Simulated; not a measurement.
# Charge state −2 of V_C (site 2) in SiC (P6_3mc), part 2 of 2

Aim: the structure, spin and electronic states of V_C (site 2) in SiC (P6_3mc) with charge −2. The model is a cell of 108 host atoms with 1 C taken out.

Plane-wave PAW DFT, r2SCAN and HSE06; relaxation and single points of a defect supercell at fixed charge in a uniform background.

So far. Step 2 (Relaxing the atoms, r2SCAN): Among the atoms that came to bonding distance: Si50–Si62 2.45 Å (from 3.08); Si98–Si62 2.45 Å (from 3.08); Si101–Si62 2.52 Å (from 3.08).

In doubt: a hybrid run on one k-point, which bears on gaps, levels and energies.

## (3) Geometry, HSE06

Level of this step: plane-wave PAW DFT, HSE06; relaxation of all atoms of a supercell at fixed charge in a uniform background; PAW set soft_1.

A change of functional changes the forces, most of all where a carrier localises, so the structure is relaxed again under HSE06.

Input file qm2.hrelax/input.yaml:

```yaml
crystal:
  checkpoint: "../qm2.relax.run"
  host: checkpoint
total_charge: -2
basis:
  ecutwfc: 420
  xc_grid: 2
hamiltonian:
  xc: hse06
  pseudopotentials: { kind: paw, paw: { folder: soft_1 } }
kpoints:
  mp_grid: { grid: [1, 1, 1], shift: [0.25, 0.25, 0.25] }
scf:
  occupations: { method: fixed }
  max_iter: 60
output:
  forces: true
  charged_corrections:
    epsilon: [7.09, 7.09, 7.35]
    static_epsilon: [10.43, 10.43, 10.95]
    defect_position: [0.666667, 0.666667, 0.374367]
relax:
  f_tol: 0.03
  max_steps: 40
  escape_saddle: false
checkpoint:
  write: "../qm2.hrelax.run"
  compress: false
  write_wavefunctions: true
  write_every: 100000
```

Started as:

```
$ dft run input.yaml --threads 4 --pin off --max-ram 14131MiB --backend cpu --events-out ev --progress --plain --runs-dir out
```

Numbers of over 12 decimals in the logs are rounded to 6 here.

Log:

```text
[...]
Warning: kpoints.mp_grid.shift: disabling space-group detection — at a shift other than 0 and half a step a hybrid functional's run that is held to the crystal's symmetry can end above its lowest state, and by default nothing tells of it, so the full k-mesh [...]
crystal.checkpoint: the structure is that of <dir>, a `relax` run, at its step 10: its result, under r2scan at a charge of -2 e; 107 atoms read, 0 with a starting moment; this deck's functional is hse06; no density is read with it (checkpoint.read); [...]
exact exchange: scf.exx.singularity resolves to wigner_seitz, which cuts the screened interaction at the faces of the exchange supercell's Wigner-Seitz cell, so that each pair interacts once, at the shortest of its separations (the periodic images that this [...]
[...]
davidson cushion auto → on  (no smearing: the cushion is to keep the highest requested band from converging to the state above it; pin scf.eigensolver.cushion to override)
Crystal: 107 atoms, lattice volume = 1116.095 Å³
Basis set: ecut = 420 eV, 21747 PW (Γ), exchange–correlation on 128×128×216 points (8 copies of the dense FFT grid, shifted against one another)
Bands: 322, of which v1, the nominal top of the filled ones, is band 215 counted from 1 (214 counted from 0)
Symmetry: 1 space group operations
k-points: 1
[...]
SCF iter   1: F=—  HF=-47707.100645 eV  |F-HF|=—  |Δ(HF+E_count)|=         —  Δρ=1.33e-1  dr2=2.44e2  ethr=1.00e-1  ⟨swp⟩=6.0  Hψ=1273  notcnv=0
[...]
SCF iter  14: F=-47633.145117 eV  HF=-47633.145117 eV  |F-HF|=1.71e-8  |Δ(HF+E_count)|=   2.71e-7  Δρ=2.16e-6  dr2=5.84e-8  ethr=1.05e-10  ⟨swp⟩=4.0  Hψ=885  notcnv=0
SCF 1 converged in 14 iterations: F = -47633.145117 eV  dr2 = 5.84e-8
[...]
Exchange kernel: α = 0.2500, screened, ω = 0.2079 Å⁻¹, Wigner–Seitz truncation, v(0) = 889.3180 eV·Å³, q-mesh 1×1×1, nearest image of the exchange supercell L = 9.24 Å, pair-density grid 40×40×72, without the augmentation charges, whose exchange is taken in [...]
Frozen-core exchange: fock
[...]
SCF iter   9: F=-47667.191378 eV  HF=-47667.191393 eV  |F-HF|=1.53e-5  |Δ(HF+E_count)|=   5.87e-5  Δρ=2.05e-5  dr2=2.45e-5  ethr=7.13e-8  ⟨swp⟩=3.0  Hψ=774  notcnv=0
SCF 2 stopped early in 9 iterations: F = -47667.191378 eV  dr2 = 2.45e-5
  Residual-converged pass: ⟨swp⟩=5.0  Hψ=919  notcnv=0  max |occ|·‖R‖ = 5.9e-6 eV (tolerance 6.7e-6 eV)  dr2=2.36e-5  dr2_onsite=2.31e-7  max |Δocc| = 0.0e0
hybrid outer 1: dexx = +1.470e-1 eV, tail = 7.61e-5 eV
SCF iter   1: F=—  HF=-47667.190579 eV  |F-HF|=—  |Δ(HF+E_count)|=         —  Δρ=1.34e-5  dr2=3.00e-6  ethr=8.84e-8  ⟨swp⟩=7.0  Hψ=802  notcnv=0
[...]
SCF iter   4: F=-47667.190580 eV  HF=-47667.190580 eV  |F-HF|=1.61e-9  |Δ(HF+E_count)|=   7.96e-8  Δρ=1.65e-6  dr2=1.94e-8  ethr=1.12e-10  ⟨swp⟩=3.0  Hψ=784  notcnv=0
SCF 3 converged in 4 iterations: F = -47667.190580 eV  dr2 = 1.94e-8
[...]
hybrid outer 2: dexx = +9.472e-7 eV, tail = 4.30e-8 eV, Δε = 7.25e-4 eV (about 2.11e-5 eV left of the loop's levels), ΔF = 2.01e-3 eV/Å (tail 3.78e-4)
relax step   1: F+E_penalty+E_count = -47667.19057997 eV  Δ(F+E_penalty+E_count) = +0.000e0 eV  max|allowed force component| = 1.333e-1 eV/Å  Δτ_max = 0.0000 Å  (27 SCF iters, accepted)
[...]
relax step   2: F+E_penalty+E_count = -47667.19245309 eV  Δ(F+E_penalty+E_count) = -1.873e-3 eV  max|allowed force component| = 1.053e-1 eV/Å  Δτ_max = 0.0055 Å  (12 SCF iters, dr2 threshold 1.11e-6 eV, accepted)
relax step   3: F+E_penalty+E_count = -47667.19391550 eV  Δ(F+E_penalty+E_count) = -1.462e-3 eV  max|allowed force component| = 4.026e-2 eV/Å  Δτ_max = 0.0118 Å  (13 SCF iters, accepted)
[...]
relax step   4: F+E_penalty+E_count = -47667.19431395 eV  Δ(F+E_penalty+E_count) = -3.985e-4 eV  max|allowed force component| = 8.066e-3 eV/Å  Δτ_max = 0.0094 Å  (13 SCF iters, accepted)
hybrid SCF converged: 2 outer / 13 inner (+0 warm-up), last move |dexx| = 3.01e-9 eV, tail = 1.05e-8 eV
Stability not checked: this state was not tested for a lower state beside it, because the functional holds exact exchange (a hybrid, or Hartree-Fock), whose exchange loop this test does not read (fock_operator; see scf.lower_state_search)
Free energy (F): -47667.194314 eV
[...]
Internal energy: -47667.194314 eV  (E = F + TS)
E sigma→0 (E₀):  -47667.194314 eV
Fermi energy:    10.437830 eV
[...]
--- Forces (eV/Å), atoms counted from 1 ---
  atom   1  Si     0.00048607    -0.00024275    -0.00124597
  atom   2  Si    -0.00053737    -0.00036822     0.00213495
  [... 29 atoms left out ...]
  atom  32  C      0.00102265    -0.00007133     0.00270578
  [... 17 atoms left out ...]
  atom  50  Si    -0.00651618     0.00225535     0.00261909
  [... 11 atoms left out ...]
  atom  62  Si    -0.00066870     0.00038179     0.00085547
  [... 5 atoms left out ...]
  atom  68  C      0.00061658    -0.00388231    -0.00005997
  [... 1 atom left out ...]
  atom  70  C      0.00072528    -0.00094878    -0.00041639
  [... 9 atoms left out ...]
  atom  80  C      0.00216987     0.00355590     0.00083794
  [... 11 atoms left out ...]
  atom  92  C      0.00069799    -0.00194827     0.00335870
  [... 5 atoms left out ...]
  atom  98  Si    -0.00659925     0.00573051     0.00166757
  [... 2 atoms left out ...]
  atom 101  Si     0.00421373    -0.00264672     0.00329641
  [... 4 atoms left out ...]
  atom 106  C      0.00197621     0.00337536     0.00491465
  [... 1 atom left out ...]
  max |Σ_I F_I| component: 9.97e-5 eV/Å
[...]
--- Band table (eV) ---
[...]
guard bands above this table: 30 of the run's 322 bands. The solve was not asked for them (output.publish_guard_bands: true or output.eigenvalues: true publishes all)
--- Relaxed structure (4 steps of the walk, 4 accepted, 0 SCFs on fresh bases) ---
  F+E_penalty+E_count = -47667.19431395 eV   max|allowed force component| = 8.066e-3 eV/Å
  atoms:
    - { symbol: Si, position: [0.111319, 0.221430, 0.832977] }
    - { symbol: Si, position: [0.222657, 0.110066, 0.333103] }
    [... 29 atoms left out ...]
    - { symbol: C, position: [-0.006139, 0.670321, 0.373415] }
    [... 17 atoms left out ...]
    - { symbol: Si, position: [0.545777, 0.453085, 0.328514] }
    [... 11 atoms left out ...]
    - { symbol: Si, position: [0.593520, 0.739120, 0.343984] }
    [... 5 atoms left out ...]
    - { symbol: C, position: [0.337237, 0.664649, 0.376333] }
    [... 1 atom left out ...]
    - { symbol: C, position: [0.561244, 0.771511, 0.210163] }
    [... 9 atoms left out ...]
    - { symbol: C, position: [0.668109, -0.004534, 0.376298] }
    [... 11 atoms left out ...]
    - { symbol: C, position: [0.662410, 0.338922, 0.373418] }
    [... 5 atoms left out ...]
    - { symbol: Si, position: [0.879843, 0.786987, 0.328396] }
    [... 2 atoms left out ...]
    - { symbol: Si, position: [0.656824, 0.675795, 0.497652] }
    [... 4 atoms left out ...]
    - { symbol: C, position: [0.884926, 0.780188, 0.541172] }
    [... 1 atom left out ...]
```

The job ended after 27 min (4 threads of Arm Neoverse V1, shared host; peak memory 3.4 GiB; 1.8 h of CPU time).

Step by step:

| step | energy less that of the first step (eV) | largest force component (eV/Å) |
| --- | --- | --- |
| 1 | 0.0000 | 0.1333 |
| 2 | -0.0019 | 0.1053 |
| 3 | -0.0033 | 0.0403 |
| 4 | -0.0037 | 0.0081 |

The atoms that moved most (Å):

| atom | dx | dy | dz | length |
| --- | --- | --- | --- | --- |
| Si62 | -0.022 | 0.011 | -0.010 | 0.026 |
| C80 | 0.001 | -0.011 | -0.003 | 0.011 |
| C68 | 0.008 | 0.004 | -0.004 | 0.010 |

The largest force component ends at 0.0081 eV/Å, within the tolerance of 0.03 eV/Å. The energy fell by 0.00 eV.

Neighbours of the ideal centre at the end:

| atom | distance (Å) |
| --- | --- |
| Si62 | 1.252 |
| Si98 | 1.845 |
| Si50 | 1.848 |
| Si101 | 1.869 |
| C70 | 2.997 |
| C32 | 3.005 |
| C92 | 3.008 |
| C80 | 3.030 |
| C68 | 3.033 |
| C106 | 3.066 |
| C59 | 3.070 |

## (4) Levels and charges at this geometry

This run also reports how far each state near the gap is spread.

Input file qm2.hybq/input.yaml:

```yaml
crystal:
  checkpoint: "../qm2.hrelax.run"
  host: checkpoint
total_charge: -2
basis:
  ecutwfc: 420
  xc_grid: 2
hamiltonian:
  xc: hse06
  pseudopotentials: { kind: paw, paw: { folder: soft_1 } }
kpoints:
  mp_grid: { grid: [1, 1, 1], shift: [0.25, 0.25, 0.25] }
scf:
  occupations: { method: fixed }
  max_iter: 60
output:
  forces: true
  charged_corrections:
    epsilon: [7.09, 7.09, 7.35]
    static_epsilon: [10.43, 10.43, 10.95]
    defect_position: [0.666667, 0.666667, 0.374367]
  eigenvalues: true
  eigenstates: { localisation: true }
  populations: true
checkpoint:
  read: "../qm2.hrelax.run"
  write: "../qm2.hybq.run"
  compress: false
  write_wavefunctions: false
  write_every: 100000
```

Log:

```text
[...]
Crystal: 107 atoms, lattice volume = 1116.095 Å³
Basis set: ecut = 420 eV, 21747 PW (Γ), exchange–correlation on 128×128×216 points (8 copies of the dense FFT grid, shifted against one another)
Bands: 322, of which v1, the nominal top of the filled ones, is band 215 counted from 1 (214 counted from 0)
Symmetry: 1 space group operations
k-points: 1
[...]
Stability of the state it starts from, as read at its close in the unpolarized treatment: not read, because the functional holds exact exchange (a hybrid, or Hartree-Fock), whose exchange loop this test does not read (fock_operator)
[...]
Frozen-core exchange: fock
[...]
SCF iter   2: F=-47667.194314 eV  HF=-47667.194314 eV  |F-HF|=8.90e-9  |Δ(HF+E_count)|=  8.00e-11  Δρ=3.60e-7  dr2=9.35e-9  ethr=1.87e-12 (applied; sched 1.38e-12)  ⟨swp⟩=5.0  Hψ=921  notcnv=0
SCF 1 converged in 2 iterations: F = -47667.194314 eV  dr2 = 9.35e-9
[...]
atom  98  Si    -0.00658376     0.00572094     0.00167010
  [... 2 atoms left out ...]
  atom 101  Si     0.00419028    -0.00263286     0.00329018
[...]
atom 106  C      0.00196583     0.00338118     0.00491053
  [... 1 atom left out ...]
  max |Σ_I F_I| component: 2.97e-5 eV/Å
[...]
F Makov-Payne    = n/a  (the rows are of the electrons' constant alone; dft place-levels tells what screens the charge)
[...]
--- Band table (eV) ---
[...]
--- Löwdin populations: 107 sites ---
  site symbol       q [e]
     0     Si      2.9708
     1     Si      2.9639
[...]
31      C      4.9257
[...]
49     Si      3.3710
[...]
61     Si      3.4735
[...]
67      C      4.9609
  [... 1 atom left out ...]
    69      C      4.9449
[...]
79      C      4.9607
  [... 11 atoms left out ...]
    91      C      4.9259
  [... 5 atoms left out ...]
    97     Si      3.3723
  [... 2 atoms left out ...]
   100     Si      3.4328
  [... 4 atoms left out ...]
   105      C      4.9354
  [... 1 atom left out ...]
  spilling = 0.010323 (of n_electrons = 430.000000)
[key lines of the parts left out:]
Free energy (F): -47667.194314 eV
Fermi energy:    10.437836 eV
```

Wall time 5.2 min (4 threads); peak memory 3.7 GiB.

From eigenstates.tsv, first k-point; energies on the run's zero. The participation number counts the atoms that a state is spread over, of 107; bands count from 0.

| spin | band | energy (eV) | occupation | participation | largest share on | share |
| --- | --- | --- | --- | --- | --- | --- |
| both | 209 | 8.233 | 2.00 | 68.2 | C20 | 0.04 |
| both | 210 | 8.375 | 2.00 | 58.8 | C44 | 0.04 |
| both | 211 | 8.400 | 2.00 | 54.0 | C70 | 0.06 |
| both | 212 | 8.508 | 2.00 | 68.2 | C68 | 0.04 |
| both | 213 | 10.275 | 2.00 | 11.1 | Si50 | 0.17 |
| both | 214 | 10.438 | 2.00 | 12.1 | Si101 | 0.21 |
| both | 215 | 12.163 | 0.00 | 89.4 | Si99 | 0.02 |
| both | 216 | 12.224 | 0.00 | 87.0 | Si63 | 0.02 |
| both | 217 | 12.434 | 0.00 | 73.4 | Si50 | 0.04 |
| both | 218 | 12.516 | 0.00 | 85.4 | Si28 | 0.02 |
| both | 219 | 12.759 | 0.00 | 88.4 | Si62 | 0.03 |

Under HSE06 at one point at (¼, ¼, ¼), the highest filled state is spread over 12 of 107 atoms, and the lowest empty one, 1.72 eV above it, is spread over 89 of 107 atoms.

Valence electrons by atom (Löwdin), nearest atoms first, with the excess over far atoms of the same element, which can also hold differences between inequivalent host sites (the log counts sites from 0):

| atom | distance from the centre (Å) | electrons | excess |
| --- | --- | --- | --- |
| Si62 | 1.25 | 3.474 | 0.493 |
| Si98 | 1.85 | 3.372 | 0.392 |
| Si50 | 1.85 | 3.371 | 0.391 |
| Si101 | 1.87 | 3.433 | 0.453 |
| C70 | 3.00 | 4.945 | -0.020 |
| C32 | 3.01 | 4.926 | -0.039 |
| C92 | 3.01 | 4.926 | -0.039 |
| C80 | 3.03 | 4.961 | -0.004 |

## (5) What came out

```
charge                                                                 : −2
total moment                                                           : none, the run has no spin polarisation
energy gained in the first finished relaxation of this state as set up : 5.03 eV, from the randomly displaced start
largest displacement from the ideal sites (HSE06)                      : 0.63 Å, counted against the far atoms
atoms nearest to the centre (HSE06)                                    : Si 1.25, Si 1.85, Si 1.85, Si 1.87, C 3.00, C 3.01, C 3.01, C 3.03, C 3.03 Å
highest filled state at the first k-point                              : spread over 12 of 107 atoms
lowest empty state at the first k-point                                : 1.72 eV above it, spread over 89 of 107 atoms
```

What this shows: At charge −2 the cell relaxes by 5.03 eV from its start (a figure that depends in part on that start) in its first finished relaxation; after the last one (HSE06) atoms stand up to 0.63 Å from the ideal sites; at the first k-point the highest filled state is spread over 12 of 107 atoms and the lowest empty one lies 1.72 eV above it. The energy fell by 5.029 eV from the randomly displaced start; against the sites as typed, Si62 ends farthest off, by 0.66 Å, once the mean shift is taken out. Under HSE06, first to last step the energy falls by 0.004 eV; the largest move, 0.026 Å, is that of Si62. What this leaves open: one k-point off the zone centre stands for the whole zone.

[Logs are printed without paths, hosts, clocks, repeated set-up lines and the standing remarks that a program may print on its own settings, such as how far it seeks lower states.]

[Hosts, paths, dates, database ids (printed as entryN), source tags and the programs' standing remarks are cut or masked in the printed files.]

[A defect's name tells the site on which it was built; relaxed atoms can leave that site.]

[For some hosts the program warned that the k-mesh of the response run may be too coarse for force constants and the static dielectric constant; such warnings are not shown here.]
